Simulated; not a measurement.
# LiMnO2: which magnetic order is lowest

Does LiMnO2 prefer parallel or opposed moments?

Main program and level: unnamed code; LDA with U = 4 eV on Mn d; plane-wave spin-polarised DFT, collinear, default PAW files, self-consistent single point.

### Step 1. Starting point

Symmetry: C2/m, No. 12, monoclinic system. The conventional cell has a = 5.441 Å, b = 2.810 Å, c = 5.358 Å, α = 90.00°, β = 116.23°, γ = 90.00°. Nearest to Li lie 6 O at 2.09 to 2.26 Å. Nearest to Mn lie 6 O at 1.92 to 2.33 Å. Nearest to O lie 3 Mn at 1.92 to 2.33 Å and 3 Li at 2.09 to 2.26 Å. Farther neighbours and most contacts between anions are not listed.

### Step 2. Run 1 (ferro +)

The first start has every moment pointing the same way.

Contents of input.yaml:

```yaml
crystal:
  lattice:
    - [2.7203706519, -1.404937245, 0.0]
    - [2.7203706519, 1.404937245, 0.0]
    - [-2.3676886048, 0.0, 4.8062556516]
  atoms:
    - { symbol: Li, position: [0.5, 0.5, 0.5] }
    - { symbol: Mn, position: [0.0, 0.0, 0.0], spin: 4.5 }
    - { symbol: O, position: [0.72637246, 0.72637246, 0.23376538] }
    - { symbol: O, position: [0.27362754, 0.27362754, 0.76623462] }
magnetization:
  spin_polarized: true
kpoints:
  mp_grid: { grid: [10, 10, 6] }
hamiltonian:
  xc: lda
  hubbard: { sites: [{ species: Mn, l: d, u_eff: 4.0 }] }
scf:
  occupations: { method: fermi_dirac, width: 0.02 }
checkpoint:
  write: ground.run
  compress: false
  write_wavefunctions: false
  write_every: 100000
```

Run with:

```sh
> dft run input.yaml --threads 2 --pin off --max-ram 5120MiB --backend cpu --events-out ev --progress --plain --runs-dir out
```

Numbers of over 12 decimals in the logs are rounded to 6 here.

Log:

```text
Li: projections on atomic orbitals take those of the free atom 1s2 2s1, of charge +0.00 (hamiltonian.pseudopotentials.projection_atoms); the dataset's partial waves leave at most 8.9e-11 of an orbital's norm unspanned inside its sphere
Mn: projections on atomic orbitals take those of the free atom [Ne] 3s2 3p6 3d5 4s2, of charge +0.00 (hamiltonian.pseudopotentials.projection_atoms); the dataset's partial waves leave at most 9.0e-7 of an orbital's norm unspanned inside its sphere
O: projections on atomic orbitals take those of the free atom [He] 2s2 2p4, of charge +0.00 (hamiltonian.pseudopotentials.projection_atoms); the dataset's partial waves leave at most 1.9e-8 of an orbital's norm unspanned inside its sphere
Engine: dft, aarch64-unknown-linux-gnu
Pseudopotentials: kind: paw
Pseudopotential: Li, paw, valence charge 3, recommended cutoff 420 eV (normal), Li.paw
Pseudopotential: Mn, paw, valence charge 15, recommended cutoff 420 eV (normal), Mn.paw
Pseudopotential: O, paw, valence charge 6, recommended cutoff 420 eV (normal), O.paw
Functional definition: SPW92
  exchange = slater_x
  correlation = pw_c
Crystal: 4 atoms, lattice volume = 36.739 Å³
Basis set: ecut = 420 eV, 715 PW (Γ)
Bands: 22, of which v1, the nominal top of the filled ones, is band 15 counted from 1 (14 counted from 0)
Symmetry: 4 space group operations
Space group: C2/m (ITA 12), of the structure as read, at distance tolerance 3.3e-5 Å
Magnetic group: BNS 12.58 (UNI 65), of the structure as read, at distance tolerance 3.3e-5 Å
k-points: 172 of 600
Non-local potential: Li, projectors of the file, l = 0: 3, l = 1: 2, l = 2: 1
Non-local potential: Mn, projectors of the file, l = 0: 3, l = 1: 2, l = 2: 3, l = 3: 1
Non-local potential: O, projectors of the file, l = 0: 2, l = 1: 2, l = 2: 1
PAW form: soft (Blöchl's): semilocal exchange-correlation on the pseudo side does not see the compensation charge
PAW frozen core: Mn, regenerated for the run's functional, and the local potential with it (the file was generated under x = pbe(κ = 0.804, μ = 0.219515), c = pbe(β = 0.066725))
PAW frozen core: O, regenerated for the run's functional, and the local potential with it (the file was generated under x = pbe(κ = 0.804, μ = 0.219515), c = pbe(β = 0.066725))
PAW one-centre angular grid: Li, 110 points (default); XC on 64 Gauss nodes
PAW one-centre angular grid: Mn, 590 points (default); XC on 64 Gauss nodes
PAW one-centre angular grid: O, 110 points (default); XC on 64 Gauss nodes
Initial density: superposition of atomic densities (chi_scale 0.1, normalization cell, long waves kept (reshape's long-wave potential 0.13 eV rms))
Starting moments: Σ|m| = 4.5 μB on 1 of 4 sites
Initial wavefunctions: pseudopotential atomic-orbital guess
Functional: x = slater, c = lda
SCF iter   1: F=—  HF=-5155.453077 eV  |F-HF|=—  |Δ(HF+E_count)|=         —  Δρ=1.21e-1 (↑9.57e-2 ↓1.21e-1)  dr2=1.59e1  dr2_m=2.04e-1  M=4.000 μB ∫|m|=4.155 μB  β_m=0.30  ethr=3.10e-3  ⟨swp⟩=5.0  Hψ=29343  notcnv=0
preconditioner: auto → Kerker (q_TF=auto, 2.638 Å⁻¹)  [metal: Δε(μ)=0.007 eV  Ē_g=13.589 eV  σ=0.020 eV  W_gap=0.09  n_scr=16 (ndim 8)  ℏωp=27.4 eV  f_vac=0.000  D(μ)=1.24/eV (n_scr^D=4)]
spin=Collinear: Kerker preconditioning applied to the charge; magnetization (m = ρ↑ − ρ↓) channel mixes plain (no charge-response kernel on spin).
SCF iter   2: F=—  HF=-5153.356027 eV  |F-HF|=—  |Δ(HF+E_count)|=    2.10e0  Δρ=3.48e-2 (↑3.48e-2 ↓2.93e-2)  dr2=7.83e-1  dr2_m=1.64e-1  M=4.000 μB ∫|m|=4.300 μB  β_m=1.00  ethr=3.10e-3  ⟨swp⟩=3.0  Hψ=18700  notcnv=0  defer=665
preconditioner: auto → none  [insulator: Δε(μ)=0.264 eV  Ē_g=13.990 eV  σ=0.020 eV  W_gap=1.00  n_scr=16 (ndim 8)  ℏωp=27.4 eV  f_vac=0.000  D(μ)=0.00/eV (n_scr^D=0)  ε∞_Penn≈4.8]
SCF iter   3: F=—  HF=-5153.508891 eV  |F-HF|=—  |Δ(HF+E_count)|=   1.53e-1  Δρ=1.79e-2 (↑1.79e-2 ↓1.01e-2)  dr2=1.19e-1  dr2_m=1.04e-2  M=4.000 μB ∫|m|=4.281 μB  β_m=1.00  ethr=2.61e-3  ⟨swp⟩=2.4  Hψ=10891  notcnv=0  defer=685
SCF iter   4: F=—  HF=-5153.625716 eV  |F-HF|=—  |Δ(HF+E_count)|=   1.17e-1  Δρ=9.98e-3 (↑9.98e-3 ↓5.67e-3)  dr2=2.48e-2  dr2_m=3.09e-3  M=4.000 μB ∫|m|=4.250 μB  β_m=0.30  ethr=3.97e-4  ⟨swp⟩=2.8  Hψ=12303  notcnv=0  defer=685
SCF iter   5: F=—  HF=-5153.712753 eV  |F-HF|=—  |Δ(HF+E_count)|=   8.70e-2  Δρ=3.21e-3 (↑3.21e-3 ↓2.16e-3)  dr2=1.05e-3  dr2_m=2.17e-3  M=4.000 μB ∫|m|=4.228 μB  β_m=0.30  ethr=8.25e-5  ⟨swp⟩=3.1  Hψ=15505  notcnv=0  defer=687
SCF iter   6: F=—  HF=-5153.745483 eV  |F-HF|=—  |Δ(HF+E_count)|=   3.27e-2  Δρ=5.20e-3 (↑5.20e-3 ↓1.94e-3)  dr2=4.82e-3  dr2_m=4.06e-3  M=4.000 μB ∫|m|=4.204 μB  β_m=0.30  ethr=3.49e-6  ⟨swp⟩=2.0  Hψ=13614  notcnv=0  defer=689
SCF iter   7: F=—  HF=-5153.764660 eV  |F-HF|=—  |Δ(HF+E_count)|=   1.92e-2  Δρ=5.16e-3 (↑1.17e-3 ↓5.16e-3)  dr2=7.79e-3  dr2_m=2.72e-3  M=4.000 μB ∫|m|=4.189 μB  β_m=0.30  ethr=3.49e-6  ⟨swp⟩=2.7  Hψ=14854  notcnv=0  defer=712
SCF iter   8: F=—  HF=-5153.776813 eV  |F-HF|=—  |Δ(HF+E_count)|=   1.22e-2  Δρ=4.33e-3 (↑4.33e-3 ↓2.57e-3)  dr2=9.82e-4  dr2_m=3.99e-3  M=4.000 μB ∫|m|=4.171 μB  β_m=0.30  ethr=3.49e-6  ⟨swp⟩=2.3  Hψ=13971  notcnv=0  defer=729
SCF iter   9: F=—  HF=-5153.784805 eV  |F-HF|=—  |Δ(HF+E_count)|=   7.99e-3  Δρ=3.79e-3 (↑3.79e-3 ↓2.66e-3)  dr2=3.81e-4  dr2_m=3.49e-3  M=4.000 μB ∫|m|=4.159 μB  β_m=0.30  ethr=3.27e-6  ⟨swp⟩=1.6  Hψ=9915  notcnv=0  defer=731
SCF iter  10: F=—  HF=-5153.789852 eV  |F-HF|=—  |Δ(HF+E_count)|=   5.05e-3  Δρ=3.05e-3 (↑3.05e-3 ↓2.75e-3)  dr2=2.78e-5  dr2_m=2.82e-3  M=4.000 μB ∫|m|=4.149 μB  β_m=0.30  ethr=1.27e-6  ⟨swp⟩=2.1  Hψ=11801  notcnv=0  defer=735
[...]
SCF iter  15: F=—  HF=-5153.798214 eV  |F-HF|=—  |Δ(HF+E_count)|=   6.28e-4  Δρ=1.69e-3 (↑1.18e-3 ↓1.69e-3)  dr2=8.30e-5  dr2_m=6.92e-4  M=4.000 μB ∫|m|=4.121 μB  β_m=0.30  ethr=1.97e-8  ⟨swp⟩=2.5  Hψ=13802  notcnv=0  defer=746
Mixer restart at iter 15: flushing history
spin-set hold released at iteration 15 (site moments' squared step at or under half its running peak, from the soft ceiling on): the magnetisation degrees of freedom join the quasi-Newton model from the next iteration; the mixer history was flushed
SCF iter  16: F=—  HF=-5153.798606 eV  |F-HF|=—  |Δ(HF+E_count)|=   3.92e-4  Δρ=1.48e-3 (↑1.48e-3 ↓1.11e-3)  dr2=5.61e-5  dr2_m=5.63e-4  M=4.000 μB ∫|m|=4.117 μB  β_m=0.65  ethr=1.97e-8  ⟨swp⟩=2.3  Hψ=12856  notcnv=0  defer=746
SCF iter  17: F=—  HF=-5153.799217 eV  |F-HF|=—  |Δ(HF+E_count)|=   6.11e-4  Δρ=1.24e-3 (↑4.11e-4 ↓1.24e-3)  dr2=3.13e-4  dr2_m=2.16e-4  M=4.000 μB ∫|m|=4.112 μB  β_m=0.82  ethr=1.97e-8  ⟨swp⟩=3.0  Hψ=14815  notcnv=0  defer=746
SCF iter  18: F=—  HF=-5153.799463 eV  |F-HF|=—  |Δ(HF+E_count)|=   2.47e-4  Δρ=2.34e-4 (↑2.34e-4 ↓1.28e-4)  dr2=2.97e-5  dr2_m=1.26e-6  M=4.000 μB ∫|m|=4.103 μB  β_m=0.74  ethr=1.97e-8  ⟨swp⟩=2.5  Hψ=14479  notcnv=0  defer=747
SCF iter  19: F=—  HF=-5153.799456 eV  |F-HF|=—  |Δ(HF+E_count)|=   7.14e-6  Δρ=1.11e-4 (↑4.65e-5 ↓1.11e-4)  dr2=6.13e-6  dr2_m=5.34e-7  M=4.000 μB ∫|m|=4.103 μB  β_m=0.68  ethr=1.97e-8  ⟨swp⟩=2.0  Hψ=12097  notcnv=0  defer=747
SCF iter  20: F=—  HF=-5153.799455 eV  |F-HF|=—  |Δ(HF+E_count)|=   1.11e-6  Δρ=3.97e-5 (↑1.31e-5 ↓3.97e-5)  dr2=1.07e-6  dr2_m=8.84e-8  M=4.000 μB ∫|m|=4.103 μB  β_m=0.74  ethr=1.97e-8  ⟨swp⟩=2.1  Hψ=9496  notcnv=0  defer=747
iter 21 met the thresholds in force, and the SCF goes on: an eigenvalue changes by 0.90 meV, over its tolerance of 0.50 meV (output.eigenvalues, Limitations)
SCF iter  21: F=-5153.799455 eV  HF=-5153.799455 eV  |F-HF|=5.79e-8  |Δ(HF+E_count)|=   1.36e-7  Δρ=1.03e-5 (↑7.77e-6 ↓1.03e-5)  dr2=6.81e-8  dr2_m=8.47e-9  M=4.000 μB ∫|m|=4.103 μB  β_m=0.70  ethr=3.33e-10  ⟨swp⟩=1.2  Hψ=18209  notcnv=0
SCF iter  22: F=-5153.799455 eV  HF=-5153.799455 eV  |F-HF|=1.75e-10  |Δ(HF+E_count)|=   1.19e-8  Δρ=1.38e-6 (↑1.20e-6 ↓1.38e-6)  dr2=4.36e-11  dr2_m=5.36e-10  M=4.000 μB ∫|m|=4.103 μB  ethr=2.27e-10  ⟨swp⟩=1.0  Hψ=18683  notcnv=0
SCF 1 converged in 22 iterations: F = -5153.799455 eV  dr2 = 4.36e-11
  greatest PAW one-centre occupation: 1.003 electrons in one spin orbital (limit 2), on the Mn atom at site 1 (counted from 0), in its partial waves of l = 1
SCF converged after 22 iterations
an eigenvalue changed by more than its tolerance at an iteration that met the thresholds in force, so the SCF went on 1 time: the last check found none over its tolerance
Magnetization: 4.0000 μB (17.0000 up, 13.0000 down)
Absolute magnetization: 4.1116 μB (∫|ρ↑−ρ↓|, with the PAW one-centre terms)
Spin contamination: 0.0544 ħ² per cell (⟨S²⟩ above its minimum at these occupations)
Per-site moments (μB) at R_I (Å): [(0.000193591, 0.860140), (3.292235, 0.793038), (0.045825, 0.793038), (0.045825, 0.793038)]
Free energy (F): -5153.799455 eV
Harris-Foulkes:  -5153.799455 eV  (|F-HF|=1.75e-10)
Internal energy: -5153.799455 eV  (E = F + TS)
E sigma→0 (E₀):  -5153.799455 eV
Fermi energy:    9.599686 eV
--- Per-component energies (eV) ---
  E_band       = -393.542001
  E_kinetic    = 669.788707
  E_local      = -3207.131070  (includes V_loc(G=0)·N_el)
  E_nonlocal   = 315.873458
  E_hartree    = 1280.481530
  E_xc         = -267.921155
  E_vxc        = -344.856876  (∫ρ·V_xc dr)
  E_hubbard    = 1.632454  (on-site DFT+U / exact-exchange correction)
  E_vhub       = -6.987312  (the Hubbard potential's part of the band-sum identity)
  E_paw        = -1554.650785  (= ΣΔE_a)
  E_vpaw       = -381.196996  (= ΣTr[D̂ρ^β])
  E_aug_tail   = 0.005000  (compensation charges beyond the density's cutoff)
  E_ewald      = -2392.455389
  E_core_change = 0.577796  (= ΣΔE_core)
  E_smearing   = -0.000000  (= −TS)
  E_closure    = -0.000000  (closes the sum)
  Σ components = -5153.799455   (vs F -5153.799455, Δ=0.00e0)
Occupation matrices written to <dir>
```

The job ended after 15 s (2 threads of Arm Neoverse V2, shared host; peak memory 0.5 GiB).

Site moment by atom:

| atom | site moment (μB) |
| --- | --- |
| Li1 | 0.00 |
| Mn2 | 3.29 |
| O3 | 0.05 |
| O4 | 0.05 |

The run ends ferromagnetic, with moments up to 3.29 μB.

### Step 3. Order 2, typed as antiferro q=(1/2,1/2,0) +−

Wavevectors q are in fractions of the reciprocal vectors of the first cell as typed.

Now an order with opposed moments, at the same cutoff and smearing.

To compare like with like, the orbital state of the lowest run so far is carried over.

This order needs a doubled cell of 8 atoms.

Contents of input.yaml:

```yaml
crystal:
  lattice:
    - [5.4407413038, -2.80987449, 0.0]
    - [5.4407413038, 0.0, 0.0]
    - [-2.3676886048, 0.0, 4.8062556516]
  atoms:
    - { symbol: Li, position: [0.0, 0.5, 0.5] }
    - { symbol: Li, position: [0.5, 0.5, 0.5] }
    - { symbol: Mn, position: [0.0, 0.0, 0.0], spin: 4.5 }
    - { symbol: Mn, position: [0.5, 0.0, 0.0], spin: -4.5 }
    - { symbol: O, position: [0.0, 0.72637246, 0.23376538] }
    - { symbol: O, position: [0.5, 0.72637246, 0.23376538] }
    - { symbol: O, position: [0.0, 0.27362754, 0.76623462] }
    - { symbol: O, position: [0.5, 0.27362754, 0.76623462] }
magnetization:
  spin_polarized: true
kpoints:
  mp_grid: { grid: [5, 10, 6] }
hamiltonian:
  xc: lda
  hubbard:
    occupation_matrices:
      a1_more:
        matrix:
          - [0.998, 0.0004, 0.0, 0.0004, 0.0]
          - [0.0004, 0.9909, 0.0, -0.0068, 0.0]
          - [0.0, 0.0, 0.6194, 0.0, 0.2258]
          - [0.0004, -0.0068, 0.0, 0.9914, 0.0]
          - [0.0, 0.0, 0.2258, 0.0, 0.8633]
      a1_less:
        matrix:
          - [0.0828, -0.0124, 0.0, 0.006, 0.0]
          - [-0.0124, 0.108, 0.0, 0.026, 0.0]
          - [0.0, 0.0, 0.2198, 0.0, -0.087]
          - [0.006, 0.026, 0.0, 0.1171, 0.0]
          - [0.0, 0.0, -0.087, 0.0, 0.1341]
    sites:
      - { site: 2, l: d, u_eff: 4.0, starting_ns: [{ spin: up, occupation_matrix: a1_more }, { spin: down, occupation_matrix: a1_less }] }
      - { site: 3, l: d, u_eff: 4.0, starting_ns: [{ spin: up, occupation_matrix: a1_less }, { spin: down, occupation_matrix: a1_more }] }
scf:
  occupations: { method: fermi_dirac, width: 0.02 }
  lower_state_search: "off"
checkpoint:
  write: ground.run
  compress: false
  write_wavefunctions: false
  write_every: 100000
```

Log:

```text
basis.fft_grid_basis auto: the FFT boxes are laid along the combinations [[1, -1, 0], [0, 1, 0], [0, 0, 1]] of the cell's own vectors, 2.810, 5.441 and 5.358 Å long. The dense box has 20×40×36 points. Along the cell's own vectors, as sized, it would have 45×40×36, 2.25 times as many. basis.fft_grid_basis: typed keeps the cell's own vectors: state it where this run's energies or levels are differenced outside the engine with another run's, or held beside a run that keeps those vectors.
[...]
Crystal: 8 atoms, lattice volume = 73.477 Å³
Basis set: ecut = 420 eV, 1427 PW (Γ), FFT grids on a1−a2, a2, a3
Bands: 43, of which v1, the nominal top of the filled ones, is band 30 counted from 1 (29 counted from 0)
Symmetry: 4 space group operations
[...]
k-points: 96 of 300
[...]
Starting moments: Σ|m| = 9 μB on 2 of 8 sites
Starting magnetic order: antiferromagnet; a translation exchanges its spin sublattices: spin-degenerate at every k-point
[...]
SCF iter   1: F=—  HF=-10311.602199 eV  |F-HF|=—  |Δ(HF+E_count)|=         —  Δρ=1.21e-1 (↑1.21e-1 ↓1.21e-1)  dr2=3.75e1  dr2_m=1.06e0  M=0.000 μB ∫|m|=7.267 μB  β_m=0.30  ethr=3.10e-3  ⟨swp⟩=5.6  Hψ=14691  notcnv=0  defer=46
[...]
spin=Collinear: Resta preconditioning applied to the charge; magnetization (m = ρ↑ − ρ↓) channel mixes plain (no charge-response kernel on spin).
SCF iter   2: F=—  HF=-10307.326124 eV  |F-HF|=—  |Δ(HF+E_count)|=    4.28e0  Δρ=4.24e-2 (↑4.24e-2 ↓4.24e-2)  dr2=1.72e0  dr2_m=5.70e-1  M=0.000 μB ∫|m|=8.006 μB  β_m=0.30  ethr=3.10e-3  ⟨swp⟩=3.0  Hψ=9036  notcnv=0  defer=615
[...]
SCF iter   7: F=—  HF=-10307.644701 eV  |F-HF|=—  |Δ(HF+E_count)|=   1.91e-3  Δρ=8.02e-4 (↑8.02e-4 ↓8.02e-4)  dr2=8.38e-4  dr2_m=5.65e-5  M=0.000 μB ∫|m|=8.038 μB  β_m=0.30  ethr=2.17e-5  ⟨swp⟩=2.0  Hψ=5492  notcnv=0  defer=624
[...]
spin-set hold released at iteration 7 (site moments contracting): the magnetisation degrees of freedom join the quasi-Newton model from the next iteration; the mixer history was flushed
SCF iter   8: F=—  HF=-10307.646752 eV  |F-HF|=—  |Δ(HF+E_count)|=   2.05e-3  Δρ=5.31e-4 (↑5.31e-4 ↓5.31e-4)  dr2=9.68e-5  dr2_m=1.21e-4  M=0.000 μB ∫|m|=8.034 μB  β_m=0.64  ethr=1.40e-6  ⟨swp⟩=2.0  Hψ=6841  notcnv=0  defer=624
[...]
SCF iter  13: F=-10307.649457 eV  HF=-10307.649457 eV  |F-HF|=3.63e-8  |Δ(HF+E_count)|=   1.19e-7  Δρ=1.06e-5 (↑1.06e-5 ↓1.06e-5)  dr2=6.95e-8  dr2_m=5.31e-8  M=0.000 μB ∫|m|=8.015 μB  ethr=1.67e-10  ⟨swp⟩=1.6  Hψ=10044  notcnv=0
SCF 1 converged in 13 iterations: F = -10307.649457 eV  dr2 = 6.95e-8
[...]
SCF converged after 13 iterations
Magnetization: 0.0000 μB (30.0000 up, 30.0000 down)
Absolute magnetization: 8.0200 μB (∫|ρ↑−ρ↓|, with the PAW one-centre terms)
[...]
Per-site moments (μB) at R_I (Å): [(3.2290063963363907e-5, 0.860140), (-3.2290063963363907e-5, 0.860140), (3.277482, 0.793038), (-3.277482, 0.793038), (0.048168, 0.793038), (-0.048168, 0.793038), (0.048168, 0.793038), (-0.048168, 0.793038)]
Free energy (F): -10307.649457 eV
[...]
Internal energy: -10307.649457 eV  (E = F + TS)
E sigma→0 (E₀):  -10307.649457 eV
Fermi energy:    9.445922 eV
[...]
--- Specified on-site occupations, and those of the state reported ---
  electrons in the specified blocks: 10.2496 specified, 10.2606 found
  site 2 (l=d) ↓: largest change of an orbital's occupation 0.0116; electrons 0.6618 specified, 0.6712 found; spectral distance 0.0070
  site 3 (l=d) ↑: largest change of an orbital's occupation 0.0116; electrons 0.6618 specified, 0.6712 found; spectral distance 0.0070
[...]
Occupation matrices written to <dir>
```

Wall time 11 s (2 threads); peak memory 0.68 GiB.

Site moment by atom:

| atom | site moment (μB) |
| --- | --- |
| Li1 | 0.00 |
| Li2 | 0.00 |
| Mn3 | 3.28 |
| Mn4 | -3.28 |
| O5 | 0.05 |
| O6 | -0.05 |
| O7 | 0.05 |
| O8 | -0.05 |

The run ends antiferromagnetic, with moments up to 3.28 μB, 6.32 meV an atom below the first run in free energy.

### Step 4. Start 3: antiferro q=(1/2,1/2,1/2) +−

A self-consistent run from these starting moments shows which magnetic state they lead to.

To compare like with like, the orbital state of the lowest run so far is carried over.

This order needs a doubled cell of 8 atoms.

This run holds the same structure in another cell (c 5.358 → 5.020 Å, α 116.2 → 86.0°, β 113.1 → 79.0°).

Contents of input.yaml:

```yaml
crystal:
  lattice:
    - [5.4407413038, -2.80987449, 0.0]
    - [5.4407413038, 0.0, 0.0]
    - [0.3526820471, -1.404937245, 4.8062556516]
  atoms:
    - { symbol: Li, position: [0.75, 0.5, 0.5] }
    - { symbol: Li, position: [0.25, 0.5, 0.5] }
    - { symbol: Mn, position: [0.0, 0.0, 0.0], spin: 4.5 }
    - { symbol: Mn, position: [0.5, 0.0, 0.0], spin: -4.5 }
    - { symbol: O, position: [0.88311731, 0.72637246, 0.23376538] }
    - { symbol: O, position: [0.38311731, 0.72637246, 0.23376538] }
    - { symbol: O, position: [0.61688269, 0.27362754, 0.76623462] }
    - { symbol: O, position: [0.11688269, 0.27362754, 0.76623462] }
magnetization:
  spin_polarized: true
kpoints:
  mp_grid: { grid: [9, 9, 9] }
hamiltonian:
  xc: lda
  hubbard:
    occupation_matrices:
      a1_more:
        matrix:
          - [0.9978, -0.0004, 0.0, 0.0, 0.0]
          - [-0.0004, 0.9885, 0.0, -0.0076, 0.0]
          - [0.0, 0.0, 0.6228, 0.0, 0.2272]
          - [0.0, -0.0076, 0.0, 0.9914, 0.0]
          - [0.0, 0.0, 0.2272, 0.0, 0.8585]
      a1_less:
        matrix:
          - [0.0823, -0.0082, 0.0, 0.0079, 0.0]
          - [-0.0082, 0.1177, 0.0, 0.0278, 0.0]
          - [0.0, 0.0, 0.2221, 0.0, -0.0834]
          - [0.0079, 0.0278, 0.0, 0.1149, 0.0]
          - [0.0, 0.0, -0.0834, 0.0, 0.1341]
    sites:
      - { site: 2, l: d, u_eff: 4.0, starting_ns: [{ spin: up, occupation_matrix: a1_more }, { spin: down, occupation_matrix: a1_less }] }
      - { site: 3, l: d, u_eff: 4.0, starting_ns: [{ spin: up, occupation_matrix: a1_less }, { spin: down, occupation_matrix: a1_more }] }
scf:
  occupations: { method: fermi_dirac, width: 0.02 }
  lower_state_search: "off"
checkpoint:
  write: ground.run
  compress: false
  write_wavefunctions: false
  write_every: 100000
```

Log:

```text
[...]
Crystal: 8 atoms, lattice volume = 73.477 Å³
Basis set: ecut = 420 eV, 1449 PW (Γ), FFT grids on a1−a2, a2, a3
Bands: 43, of which v1, the nominal top of the filled ones, is band 30 counted from 1 (29 counted from 0)
Symmetry: 4 space group operations
[...]
k-points: 205 of 729
[...]
Starting moments: Σ|m| = 9 μB on 2 of 8 sites
[...]
Free energy (F): -10307.652525 eV
[...]
Internal energy: -10307.652525 eV  (E = F + TS)
E sigma→0 (E₀):  -10307.652525 eV
Fermi energy:    9.438952 eV
[...]
--- Specified on-site occupations, and those of the state reported ---
  electrons in the specified blocks: 10.2602 specified, 10.2614 found
[...]
Occupation matrices written to <dir>
[key lines of the parts left out:]
SCF converged after 15 iterations
Magnetization: 0.0000 μB (30.0000 up, 30.0000 down)
```

Elapsed: 23 s, on 2 threads; peak memory 1.1 GiB.

Site moment by atom:

| atom | site moment (μB) |
| --- | --- |
| Li1 | 0.00 |
| Li2 | 0.00 |
| Mn3 | 3.28 |
| Mn4 | -3.28 |
| O5 | 0.05 |
| O6 | -0.05 |
| O7 | -0.05 |
| O8 | 0.05 |

The run ends antiferromagnetic, with moments up to 3.28 μB, 6.70 meV an atom below the first run in free energy.

(Part 1 of 2 ends here.)

[Logs and program files are shortened in this print: banners, set-up blocks, solver, clock and traceback lines can be left out without a mark of their own.]

[Logs are printed without paths, hosts, clocks, repeated set-up lines and the standing remarks that a program may print on its own settings, such as how far it seeks lower states.]

[Hosts, paths, dates, database ids (printed as entryN), source tags and the programs' standing remarks are cut or masked in the printed files.]

[Where a cell is said to come from a database of computed structures, the database is the Materials Project.]
